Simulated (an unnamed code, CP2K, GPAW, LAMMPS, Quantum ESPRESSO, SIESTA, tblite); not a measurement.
# Free surface of aqueous Ca2+ and SO4 2-, 6.5 mol of salt per kg of water at 360 K (189 atoms) in Quantum ESPRESSO

Aim: run free surface of aqueous Ca2+ and SO4 2-, 6.5 mol of salt per kg of water at 360 K (189 atoms) in Quantum ESPRESSO and see how near its forces come to a plane-wave reference.

Method: the method is named at each step, in Quantum ESPRESSO 7.5.

**1. Set-up**

The cell holds 189 atoms: 75 O, 6 S, 102 H and 6 Ca. Its edges and angles: a = 10.669 Å, b = 10.669 Å, c = 25.709 Å, α = 90.0°, β = 90.0°, γ = 90.0°. 51 H2O, 6 Ca2+, 6 SO4 2- placed at random, at 1.85 g/cm³, as a film with 12 Å of vacuum; overlaps pushed apart, then 10 ps at 400 K with divalent ions of Li, Roberts, Chakravorty and Merz (J. Chem. Theory Comput. 9, 2733 (2013)); MMFF94 bonds, angles, torsions, charges and radii (Halgren, J. Comput. Chem. 17, 490 (1996)) in harmonic and 12-6 forms; SPC/E water (Berendsen, Grigera and Straatsma, J. Phys. Chem. 91, 6269 (1987)); charges of ions scaled by 0.85. Snapshot after 20 ps at 360 K and fixed volume. Vacuum lies along c.

The yardstick, on the same geometry:

* method: Kohn-Sham DFT, PBE, PAW, plane waves (unnamed code); cutoff 420 eV, Γ point, fermi-dirac smearing of 0.05 eV; PAW set soft_2
* r.m.s. force component: 0.9682 eV/Å
* longest force: 6.991 eV/Å
* gap (highest filled to lowest empty level): 4.012 eV
* SCF cycles: 9
* time: 74 s on 4 threads of Arm Neoverse V1, shared host
* CPU time: 4.7 min

**2. PBE, sssp-1.3.0-efficiency, 60/480 Ry**

Method: Kohn-Sham DFT, PBE, SSSP efficiency 1.3.0 pseudopotentials, plane waves.

Input file pw.in:

```
&control
  calculation = 'scf'
  pseudo_dir = './pseudo'
  outdir = './tmp'
  disk_io = 'none'
  tprnfor = .true.
/
&system
  ibrav = 0
  nat = 189
  ntyp = 4
  ecutwfc = 60
  ecutrho = 480
  nosym = .true.
  occupations = 'smearing'
  smearing = 'fd'
  degauss = 0.003675
/
&electrons
  conv_thr = 9.5e-07
  electron_maxstep = 100
  mixing_beta = 0.4
  mixing_mode = 'local-TF'
  diagonalization = 'david'
/
ATOMIC_SPECIES
O 15.999 O.upf
S 32.060 S.upf
H 1.008 H.upf
Ca 40.078 Ca.upf
CELL_PARAMETERS angstrom
10.66860 0.00000 0.00000
0.00000 10.66860 0.00000
0.00000 0.00000 25.70910
ATOMIC_POSITIONS crystal
O 0.79906 0.98003 0.43675
S 0.81117 0.91651 0.48782
O 0.77516 0.99744 0.52861
O 0.73518 0.80646 0.49216
O 0.93681 0.87090 0.49408
O 0.77744 0.76646 0.30890
S 0.70379 0.65387 0.30459
O 0.69182 0.59554 0.35568
O 0.58093 0.67866 0.28308
O 0.76386 0.56534 0.27286
O 0.86841 0.21778 0.70883
S 0.98474 0.22759 0.68190
O 0.01927 0.10545 0.65797
O 0.97980 0.32579 0.64597
O 0.08468 0.25453 0.71841
O 0.37764 0.44528 0.48082
S 0.48516 0.46727 0.51381
O 0.57712 0.54177 0.48534
O 0.43857 0.53044 0.56144
O 0.53939 0.35360 0.53312
O 0.89548 0.12443 0.26736
S 0.01706 0.13398 0.29060
O 0.11395 0.17641 0.25602
O 0.02250 0.22650 0.32982
O 0.05913 0.02641 0.31888
O 0.48367 0.27606 0.27790
S 0.43444 0.29182 0.32912
O 0.49541 0.19647 0.36051
O 0.46936 0.41319 0.34947
O 0.29989 0.26512 0.33281
O 0.09389 0.53956 0.65899
H 0.18668 0.52912 0.65562
H 0.05165 0.45749 0.65222
O 0.92547 0.20331 0.43341
H 0.88789 0.11832 0.43850
H 0.88321 0.26466 0.45701
O 0.50416 0.95086 0.26764
H 0.42278 0.96839 0.24977
H 0.51838 0.85828 0.26908
O 0.05988 0.72709 0.56450
H 0.15127 0.72348 0.55599
H 0.01583 0.78082 0.53839
O 0.08217 0.73603 0.38670
H 0.07036 0.80953 0.36306
H 0.99938 0.71072 0.40161
O 0.84943 0.65819 0.42784
H 0.78723 0.63568 0.40028
H 0.80484 0.69715 0.45799
O 0.28687 0.11920 0.72622
H 0.22029 0.18256 0.71860
H 0.25762 0.06202 0.75455
O 0.16451 0.07035 0.58141
H 0.24552 0.11710 0.58393
H 0.11600 0.08144 0.61437
O 0.65522 0.39887 0.22295
H 0.69422 0.46508 0.24522
[... 129 atom lines left out ...]
Ca 0.67196 0.14458 0.28062
Ca 0.48582 0.59020 0.39823
Ca 0.15832 0.13058 0.39630
Ca 0.68676 0.20125 0.55172
K_POINTS gamma
```

On the command line:

```bash
OMP_NUM_THREADS=1 mpirun -np 4 pw.x -in pw.in > output.txt
```

The log of the run:

```text
Program PWSCF
     gamma-point specific algorithms are used
     one sub-group per band group will be used
     scalapack distributed-memory algorithm (size of sub-group:  2*  2 procs)
     Parallelization info
     sticks:   dense  smooth     PW     G-vecs:    dense   smooth      PW
     Min        3885    1942    484               876755   310026   38722
     Max        3888    1943    486               876760   310041   38731
     Sum       15549    7769   1941              3507031  1240127  154907
     bravais-lattice index     =            0
     lattice parameter (alat)  =      20.1607  a.u.
     unit-cell volume          =   19746.8733 (a.u.)^3
     number of atoms/cell      =          189
     number of atomic types    =            4
     number of electrons       =       648.00
     number of Kohn-Sham states=          389
     kinetic-energy cutoff     =      60.0000  Ry
     charge density cutoff     =     480.0000  Ry
     scf convergence threshold =      9.5E-07
     mixing beta               =       0.4000
     number of iterations used =            8  local-TF  mixing
     Exchange-correlation= SLA  PW   PBE  PBE
                           (   1   4   3   4   0   0   0)
     crystal axes: (cart. coord. in units of alat)
               a(1) = (   1.000000   0.000000   0.000000 )
               a(2) = (   0.000000   1.000000   0.000000 )
               a(3) = (   0.000000   0.000000   2.409791 )
     reciprocal axes: (cart. coord. in units 2 pi/alat)
               b(1) = (  1.000000  0.000000  0.000000 )
               b(2) = (  0.000000  1.000000  0.000000 )
               b(3) = (  0.000000  0.000000  0.414974 )
     PseudoPot. # 1 for O :
     Pseudo is Projector augmented-wave + core cor, Zval =  6.0
     PseudoPot. # 2 for S :
     Pseudo is Ultrasoft + core correction, Zval =  6.0
     PseudoPot. # 3 for H :
     Pseudo is Ultrasoft, Zval =  1.0
     PseudoPot. # 4 for Ca:
     Pseudo is Ultrasoft + core correction, Zval = 10.0
     atomic species   valence    mass     pseudopotential
     O                 6.00    15.99900     O ( 1.00)
     S                 6.00    32.06000     S ( 1.00)
     H                 1.00     1.00800     H ( 1.00)
     Ca               10.00    40.07800     Ca( 1.00)
     No symmetry found
   Cartesian axes
     number of k points=     1  Fermi-Dirac smearing, width (Ry)=  0.0037
                       cart. coord. in units 2pi/alat
        k(    1) = (   0.0000000   0.0000000   0.0000000), wk =   2.0000000
     Dense  grid:  1753516 G-vectors     FFT dimensions: ( 144, 144, 360)
     Smooth grid:   620064 G-vectors     FFT dimensions: ( 100, 100, 240)
     Initial potential from superposition of free atoms
     starting charge     647.9660, renormalised to     648.0000
     negative rho (up, down):  9.340E-04 0.000E+00
     Starting wfcs are  486 randomized atomic wfcs
     Self-consistent Calculation
     iteration #  1     ecut=    60.00 Ry     beta= 0.40
     negative rho (up, down):  1.237E-06 0.000E+00
     total energy              =   -3843.03000885 Ry
     estimated scf accuracy    <      26.83906481 Ry
     iteration #  2     ecut=    60.00 Ry     beta= 0.40
     negative rho (up, down):  4.502E-08 0.000E+00
     total energy              =   -3841.85471954 Ry
     estimated scf accuracy    <       7.45444580 Ry
     iteration #  3     ecut=    60.00 Ry     beta= 0.40
     total energy              =   -3843.32396256 Ry
     estimated scf accuracy    <       0.78087452 Ry
     iteration #  4     ecut=    60.00 Ry     beta= 0.40
     total energy              =   -3843.33867539 Ry
     estimated scf accuracy    <       0.29870835 Ry
     iteration #  5     ecut=    60.00 Ry     beta= 0.40
     total energy              =   -3843.30103984 Ry
     estimated scf accuracy    <       0.16482793 Ry
     iteration #  6     ecut=    60.00 Ry     beta= 0.40
     negative rho (up, down):  1.402E-07 0.000E+00
     total energy              =   -3843.29343113 Ry
     estimated scf accuracy    <       0.10900171 Ry
[...]
negative rho (up, down):  1.700E-03 0.000E+00
[...]
negative rho (up, down):  9.611E-03 0.000E+00
[...]
c_bands:  1 eigenvalues not converged
[...]
total energy              =   -3843.28246952 Ry
[...]
iteration # 29     ecut=    60.00 Ry     beta= 0.40
[...]
total energy              =   -3843.28246796 Ry
     estimated scf accuracy    <       0.00000424 Ry
     iteration # 30     ecut=    60.00 Ry     beta= 0.40
     negative rho (up, down):  1.715E-03 0.000E+00
     total energy              =   -3843.28246798 Ry
     estimated scf accuracy    <       0.00000172 Ry
     iteration # 31     ecut=    60.00 Ry     beta= 0.40
     negative rho (up, down):  1.768E-03 0.000E+00
     End of self-consistent calculation
          k = 0.0000 0.0000 0.0000 ( 77454 PWs)   bands (ev):
   -40.8931 -40.8632 -40.7895 -40.7126 -40.5393 -39.9574 -26.6473 -26.3264
   -26.3140 -25.9716 -25.7157 -25.5765 -22.5103 -22.2775 -22.2169 -22.1836
   -22.1734 -22.1371 -22.1272 -22.1100 -22.0506 -22.0379 -22.0247 -21.9730
   -21.9608 -21.9496 -21.9341 -21.9014 -21.8861 -21.8401 -21.8255 -21.8009
   -21.7663 -21.7639 -21.6924 -21.6611 -21.6234 -21.6142 -21.5702 -21.5500
   -21.4918 -21.4643 -21.4495 -21.4198 -21.3969 -21.3823 -21.3648 -21.3523
[...]
4.8866   4.9168   4.9588   5.0135   5.0382   5.0665   5.0681   5.0947
     5.1345   5.1502   5.1759   5.2199   5.2238   5.2458   5.2655   5.3004
     5.3426   5.3785   5.3934   5.4240   5.4414   5.4809   5.5145   5.5571
     5.5736   5.6095   5.6437   5.6925   5.7434
     the Fermi energy is     0.2889 ev
!    total energy              =   -3843.28246769 Ry
     estimated scf accuracy    <       0.00000074 Ry
     smearing contrib. (-TS)   =      -0.00000000 Ry
     internal energy E=F+TS    =   -3843.28246769 Ry
     The total energy is F=E-TS. E is the sum of the following terms:
     one-electron contribution =  -18460.71771323 Ry
     hartree contribution      =    9429.05051128 Ry
     xc contribution           =    -757.93717707 Ry
     ewald contribution        =    6659.23556143 Ry
     one-center paw contrib.   =    -712.91365011 Ry
     convergence has been achieved in  31 iterations
     negative rho (up, down):  1.768E-03 0.000E+00
     Forces acting on atoms (cartesian axes, Ry/au):
     atom    1 type  1   force =     0.00767473   -0.00696818   -0.00915983
     atom    2 type  2   force =     0.05019435    0.00221047   -0.07628919
     atom    3 type  1   force =    -0.04440018    0.13929523    0.12433042
     atom    4 type  1   force =    -0.11855610   -0.13675152    0.01040888
     atom    5 type  1   force =     0.10192181   -0.03794038    0.01444560
     atom    6 type  1   force =     0.07109136    0.06605362   -0.01036146
[...]
atom  187 type  4   force =    -0.01725043    0.01461707    0.01189467
     atom  188 type  4   force =    -0.01102296    0.00843350    0.02353466
     atom  189 type  4   force =     0.01616786    0.01045068   -0.00490735
     Total force =     0.903663     Total SCF correction =     0.002422
     Message from routine punch:
     Nothing written, as per user request (disk_io='none')
```

Banners, paths, timers and routine set-up lines are dropped from the logs unmarked, and long logs keep their key lines alone; longer cuts are marked.

Numbers from this run, and their distance from the reference:

* r.m.s. force component: 0.9757 eV/Å
* r.m.s. difference of force components: 19.92 meV/Å
* longest difference of force vectors: 99.11 meV/Å
* force difference over r.m.s. force: 2.058 %
* slope of forces against the reference's: 1.008
* correlation of force components: 0.9998
* gap (highest filled to lowest empty level): 4.004 eV
* gap difference: -0.0078 eV

Length of the force difference by element (eV/Å):

| element | atoms | mean | most |
| --- | --- | --- | --- |
| Ca | 6 | 0.0061 | 0.0095 |
| H | 102 | 0.027 | 0.042 |
| O | 75 | 0.029 | 0.099 |
| S | 6 | 0.028 | 0.042 |

Levels nearest the highest filled one (eV from it): -0.68, -0.65, -0.61, -0.61, -0.56, -0.51, -0.43, -0.40, -0.28, -0.23, -0.21, 0.00, 4.00, 4.11, 4.66, 5.00, 5.14, 5.21, 5.37, 5.56, 5.62, 5.71, 5.74, 5.85.

The surroundings of O24, which bears the longest force, nearest first, numbered as they follow in the input and with coordinates relative to it.

| atom | x | y | z | distance (Å) | bonds | Fx | Fy | Fz (eV/Å) |
| --- | --- | --- | --- | --- | --- | --- | --- | --- |
| O24 | 0.00 | 0.00 | 0.00 | 0.00 | 3 | -0.74 | 5.35 | 4.56 |
| S22 | -0.06 | -0.99 | -1.01 | 1.41 | 4 | -0.01 | 0.58 | -0.16 |
| O25 | 0.39 | -2.13 | -0.28 | 2.19 | 2 | 0.78 | -5.44 | 1.31 |
| O23 | 0.98 | -0.53 | -1.90 | 2.20 | 2 | 2.55 | 0.48 | -4.47 |
| O21 | -1.36 | -1.09 | -1.61 | 2.37 | 2 | -2.16 | -0.59 | -1.56 |
| Ca188 | 1.45 | -1.02 | 1.71 | 2.46 | 8 | -0.28 | 0.22 | 0.61 |
| H114 | -2.16 | 0.86 | 0.92 | 2.51 | 1 | -0.60 | 0.11 | -0.77 |
| Ca185 | 1.24 | 1.77 | -1.36 | 2.56 | 7 | -0.06 | -0.11 | 0.54 |
| O34 | -1.04 | -0.25 | 2.66 | 2.87 | 3 | 0.02 | 0.03 | 0.08 |
| H129 | 0.79 | 2.28 | 1.72 | 2.96 | 1 | 0.44 | 0.37 | -0.31 |
| O30 | 2.96 | 0.41 | 0.08 | 2.99 | 3 | -2.23 | 0.61 | -0.62 |
| O112 | -2.83 | 0.99 | 0.19 | 3.00 | 3 | 0.26 | 0.56 | -0.01 |
| O127 | 0.98 | 2.79 | 0.88 | 3.09 | 3 | -0.24 | 0.15 | -0.40 |

Forces lie 2.1 % from the reference's.

**3. A run with a doubtful setting**

pw.in, as its differences from that of step 2:

```diff
@@ -12,3 +12,3 @@
   ecutwfc = 60
-  ecutrho = 480
+  ecutrho = 30
   nosym = .true.
@@ -20,3 +20,3 @@
   conv_thr = 9.5e-07
-  electron_maxstep = 100
+  electron_maxstep = 50
   mixing_beta = 0.4
```

The log of the run:

```text
Program PWSCF
 %%%%%%%%%%%%%%%%%%%%%%%%%%%%%%%%%%%%%%%%%%%%%%%%%%%%%%%%%%%%%%%%%%%%%%%%%%%%%%
     Error in routine set_cutoff (1):
     ecutrho <= ecutwfc?!?
 %%%%%%%%%%%%%%%%%%%%%%%%%%%%%%%%%%%%%%%%%%%%%%%%%%%%%%%%%%%%%%%%%%%%%%%%%%%%%%
```

The program stopped at the start. The fault in the input: a density cutoff under four times the waves' (density cutoff 30 Ry).

**4. Outcome**

| Property | Result |
| --- | --- |
| force difference from the reference | QE PBE, sssp-1.3.0-efficiency, 60/480 Ry, 2.1 % |

**Reading.** PBE on plane waves or a grid with other potentials, cutoffs or grids differs from the reference by 2.1 % (QE PBE, sssp-1.3.0-efficiency, 60/480 Ry) of the r.m.s. force; this holds the reference's own error, so differences of a few per cent don't tell which side is nearer the exact PBE result (QE's 60 Ry are 816 eV, against the reference's 420 eV). PBE gaps agree with the reference's 4.01 eV within 0.008 eV. With short bonds to hydrogen, sets of potentials differ among themselves by several per cent in forces even at converged cutoffs, so the reference isn't exact here either. The network of contacts between molecules at the start is that of the classical potential that made the cell, and needn't be the one that DFT or experiment would give. The concentration wasn't checked against solubility and may exceed it. The reference's PBE has no dispersion term, which matters for the binding between molecules or layers. The electronic-structure runs sample only Γ, in a cell whose shortest periodic width is 11 Å.

[Also dropped from logs without a mark: logging warnings of Python, and SIESTA's first energy breakdown and zero terms.]

[Logs are printed without paths, hosts, clocks, repeated set-up lines and the standing remarks that a program may print on its own settings, such as how far it seeks lower states.]

[Hosts, paths, dates, database ids (printed as entryN), source tags and the programs' standing remarks are cut or masked in the printed files.]

[The MMFF94 radii named for the starting cell were scaled by 0.96; in molecules described by MMFF94, hydrogen bound to N, O or S took a small fixed 12-6 site in their place.]
